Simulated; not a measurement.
# hypothetical Al4V: parallel and opposed starts, part 2 of 2

Does hypothetical Al4V prefer parallel or opposed moments?

Plane-wave spin-polarised DFT; first run at PBE; each input names its own settings.

So far. Step 4 (Run 1 (ferro +)): The run ends ferromagnetic, with moments up to 0.505 μB.

## (5) Start 2: antiferro q=(1/2,1/2,1/2) +−

Level of this step: PBE; plane-wave spin-polarised DFT, collinear, default PAW files, self-consistent single point.

Wavevectors q are in fractions of the reciprocal vectors of the first cell as typed.

Now an order with opposed moments, at the same cutoff and smearing.

The cell is doubled to 10 atoms to hold this order.

File input.yaml:

```yaml
crystal:
  lattice:
    - [-5.85159596, 5.85159596, 5.85159596]
    - [0.0, 0.0, 5.85159596]
    - [0.0, 5.85159596, 0.0]
  atoms:
    - { symbol: V, position: [0.0, 0.0, 0.0], spin: 1.5 }
    - { symbol: V, position: [0.5, 0.0, 0.0], spin: -1.5 }
    - { symbol: Al, position: [0.75, 0.0, 0.5] }
    - { symbol: Al, position: [0.25, 0.0, 0.5] }
    - { symbol: Al, position: [0.75, 0.5, 0.0] }
    - { symbol: Al, position: [0.25, 0.5, 0.0] }
    - { symbol: Al, position: [0.25, 0.0, 0.0] }
    - { symbol: Al, position: [0.75, 0.0, 0.0] }
    - { symbol: Al, position: [0.75, 0.5, 0.5] }
    - { symbol: Al, position: [0.25, 0.5, 0.5] }
magnetization:
  spin_polarized: true
kpoints:
  mp_grid: { grid: [6, 12, 12] }
hamiltonian:
  xc: pbe
scf:
  occupations: { method: fermi_dirac, width: 0.1 }
  lower_state_search: "off"
checkpoint:
  write: ground.run
  compress: false
  write_wavefunctions: false
  write_every: 100000
output:
  write_density: true
  write_potential: true
  elf: true
  volumetric_format: npy
```

Command:

```sh
$ dft run input.yaml --threads 2 --pin off --max-ram 5120MiB --backend cpu --events-out ev --progress --plain --runs-dir out
```

Numbers of over 12 decimals in the logs are rounded to 6 here.

The program printed:

```text
[...]
Crystal: 10 atoms, lattice volume = 200.366 Å³
Basis set: ecut = 420 eV, 3887 PW (Γ)
Bands: 37, of which v1, the nominal top of the filled ones, is band 25 counted from 1 (24 counted from 0)
Symmetry: 48 space group operations
[...]
k-points: 44 of 864
[...]
Starting moments: Σ|m| = 3 μB on 2 of 10 sites
Starting magnetic order: antiferromagnet; a translation exchanges its spin sublattices: spin-degenerate at every k-point
[...]
SCF iter   1: F=—  HF=-10129.303331 eV  |F-HF|=—  |Δ(HF+E_count)|=         —  Δρ=5.28e-2 (↑5.28e-2 ↓5.28e-2)  dr2=5.17e1  dr2_m=3.76e-1  M=0.000 μB ∫|m|=2.596 μB  β_m=0.30  ethr=3.10e-3  ⟨swp⟩=7.1  Hψ=7442  notcnv=0  defer=28
[...]
SCF iter  20: F=-10123.610224 eV  HF=-10123.610224 eV  |F-HF|=1.09e-11  |Δ(HF+E_count)|=   2.66e-9  Δρ=1.09e-7 (↑1.09e-7 ↓1.09e-7)  dr2=2.89e-11  dr2_m=1.73e-11  M=0.000 μB ∫|m|=0.000 μB  ethr=1.00e-12  ⟨swp⟩=1.0  Hψ=4952  notcnv=0
WARN: the starting moments were not kept: the SCF closed with an absolute magnetisation of 1.0e-4 μB, where they sum to 3 μB in size (2 sites). That is at most 0.1 of that sum. Measured as dr2_m measures the in/out step, that magnetisation stands 2.1e-9 eV from none, at or under the dr2_threshold of 1.0e-7 eV: it is no larger than a step whose dr2_m would equal this threshold. The system may hold no moment; this SCF  [...]
SCF 1 converged in 20 iterations: F = -10123.610224 eV  dr2 = 2.89e-11
[...]
SCF converged after 20 iterations
Magnetization: 0.0000 μB (25.0000 up, 25.0000 down)
Absolute magnetization: 0.0001 μB (∫|ρ↑−ρ↓|, with the PAW one-centre terms)
[...]
Per-site moments (μB) at R_I (Å): [(3.535947990396577e-5, 1.045199), (-3.535947990396577e-5, 1.045199), (-7.478585969003932e-19, 1.045199), (7.4783556647793815e-19, 1.045199), (1.9992581344309345e-19, 1.045199), (-1.9994884386558435e-19, 1.045199), (0, 1.045199), (0, 1.045199), (-1.800226822485147e-18, 1.045199), (1.800249852907639e-18, 1.045199)]
Free energy (F): -10123.610224 eV
[...]
Internal energy: -10123.249405 eV  (E = F + TS)
E sigma→0 (E₀):  -10123.429815 eV
Entropy (-TS):   -0.360818 eV (-36.082 meV/atom)
Fermi energy:    5.856026 eV
[...]
--- Band table (eV; the first three rows and the last of 88) ---
  k-point 0 ↑: bands = [... 21 lower, 5.4616, 5.4616, 5.4616, 5.9943, 5.9943, 5.9943, 6.1580, 6.1580, ... 8 higher]
  k-point 1 ↑: bands = [... 21 lower, 5.4009, 5.4346, 5.4849, 5.6227, 5.7925, 6.1851, 6.4127, 6.6533, ... 8 higher]
  k-point 2 ↑: bands = [... 21 lower, 5.3867, 5.4241, 5.4497, 5.5394, 5.6916, 6.6519, 6.7325, 7.1930, ... 8 higher]
  k-point 43 ↓: bands = [... 21 lower, 5.7863, 5.9696, 5.9696, 5.9696, 5.9696, 8.8835, 8.8835, 8.8835, ... 8 higher]
```

Elapsed: 19 s, on 2 threads of Arm Neoverse V2, shared host; peak memory 0.71 GiB.

The site moment vanishes on all atoms.

The run ends non-magnetic by the rule used here (no moment over 0.15 μB; the largest is 0.000), 0.979 meV an atom above the first run in free energy.

## (6) Run 3 (antiferro q=(0,0,1/2) +−)

The density is converged from the given moments; the state reached depends on that start.

The cell is doubled to 10 atoms to hold this order.

This run holds the same structure in another cell (a 10.135 → 5.068 Å, b 5.852 → 5.068 Å, c 5.852 → 10.135 Å, α 90.0 → 109.5°, β 54.7 → 109.5°, γ 54.7 → 109.5°).

input.yaml, the sections that differ from step 5:

```yaml
crystal:
  lattice:
    - [-2.92579798, 2.92579798, 2.92579798]
    - [2.92579798, -2.92579798, 2.92579798]
    - [5.85159596, 5.85159596, -5.85159596]
  atoms:
    - { symbol: V, position: [0.0, 0.0, 0.0], spin: 1.5 }
    - { symbol: V, position: [0.0, 0.0, 0.5], spin: -1.5 }
    - { symbol: Al, position: [0.0, 0.0, 0.25] }
    - { symbol: Al, position: [0.0, 0.0, 0.75] }
    - { symbol: Al, position: [0.0, 0.5, 0.0] }
    - { symbol: Al, position: [0.0, 0.5, 0.5] }
    - { symbol: Al, position: [0.5, 0.0, 0.0] }
    - { symbol: Al, position: [0.5, 0.0, 0.5] }
    - { symbol: Al, position: [0.5, 0.5, 0.25] }
    - { symbol: Al, position: [0.5, 0.5, 0.75] }
kpoints:
  mp_grid: { grid: [12, 12, 6] }
# magnetization, hamiltonian, scf, checkpoint: as in step 5
# output: removed
```

The program printed:

```text
[...]
Crystal: 10 atoms, lattice volume = 200.366 Å³
Basis set: ecut = 420 eV, 3927 PW (Γ)
Bands: 37, of which v1, the nominal top of the filled ones, is band 25 counted from 1 (24 counted from 0)
Symmetry: 8 space group operations
[...]
k-points: 154 of 864
[...]
Starting moments: Σ|m| = 3 μB on 2 of 10 sites
[...]
Free energy (F): -10123.610070 eV
[...]
Internal energy: -10123.249250 eV  (E = F + TS)
E sigma→0 (E₀):  -10123.429660 eV
Entropy (-TS):   -0.360820 eV (-36.082 meV/atom)
Fermi energy:    5.856027 eV
[...]
[key lines of the parts left out:]
SCF converged after 20 iterations
Magnetization: 0.0000 μB (25.0000 up, 25.0000 down)
```

It took 54 s on 2 threads; peak memory 1.4 GiB; 1.8 min of CPU time.

The site moment vanishes on all atoms.

The run ends non-magnetic by the rule used here (no moment over 0.15 μB; the largest is 0.000), 0.995 meV an atom above the first run in free energy.

## (7) The states side by side

Lowest of the starts tried; no proof of the ground state; «order kept» is no where a typed moment turned over or fell under 0.15 μB. Ranking, by row:

```tsv
typed order	final state	order kept	energy over the lowest (meV an atom)	energy (meV a magnetic atom)	largest moment (μB)	net moment (μB a cell)	atoms
ferro +	ferromagnetic	yes	0	0	0.505	0.734	5
antiferro q=(1/2,1/2,1/2) +-	non-magnetic	no	0.979	4.896	0	0	10
antiferro q=(0,0,1/2) +-	non-magnetic	no	0.995	4.973	0	0	10
```

## (8) Results

```json
{
  "lowest state found": "ferromagnetic (typed ferro +)",
  "largest site moment in that state": "0.505 μB",
  "net moment a cell in that state": "0.73 μB",
  "next state": "non-magnetic, 4.90 meV a magnetic atom higher"
}
```

Of the runs that finished, the ferromagnetic state from the start «ferro +» lies lowest, with moments up to 0.505 μB, 4.9 meV a magnetic atom below the next, a non-magnetic state. That difference is the free energy gained by forming the moments at this smearing; at zero width it is larger. 2 of 3 starts lost or turned typed moments, so their energies belong to the state reached, not the one typed. These are free energies at a smearing of 0.1 eV. Over both relaxations the volume changed by +12.0 %. The shortest V–V distance went from 4.88 to 5.07 Å.

To bear in mind: Only free energies at a smearing of 0.1 eV are compared; with states at the Fermi level the differences shift at zero width. Only the starts of this study were tried; further patterns, canted and longer-period orders are not in the ranking. The program's own search for lower states was off in the run that this rests on. The compound is invented; its stability against other structures was not tested.

[Logs and program files are shortened in this print: banners, set-up blocks, solver, clock and traceback lines can be left out without a mark of their own.]

[Logs are printed without paths, hosts, clocks, repeated set-up lines and the standing remarks that a program may print on its own settings, such as how far it seeks lower states.]

[Hosts, paths, dates, database ids (printed as entryN), source tags and the programs' standing remarks are cut or masked in the printed files.]

[Where a cell is said to come from a database of computed structures, the database is the Materials Project.]
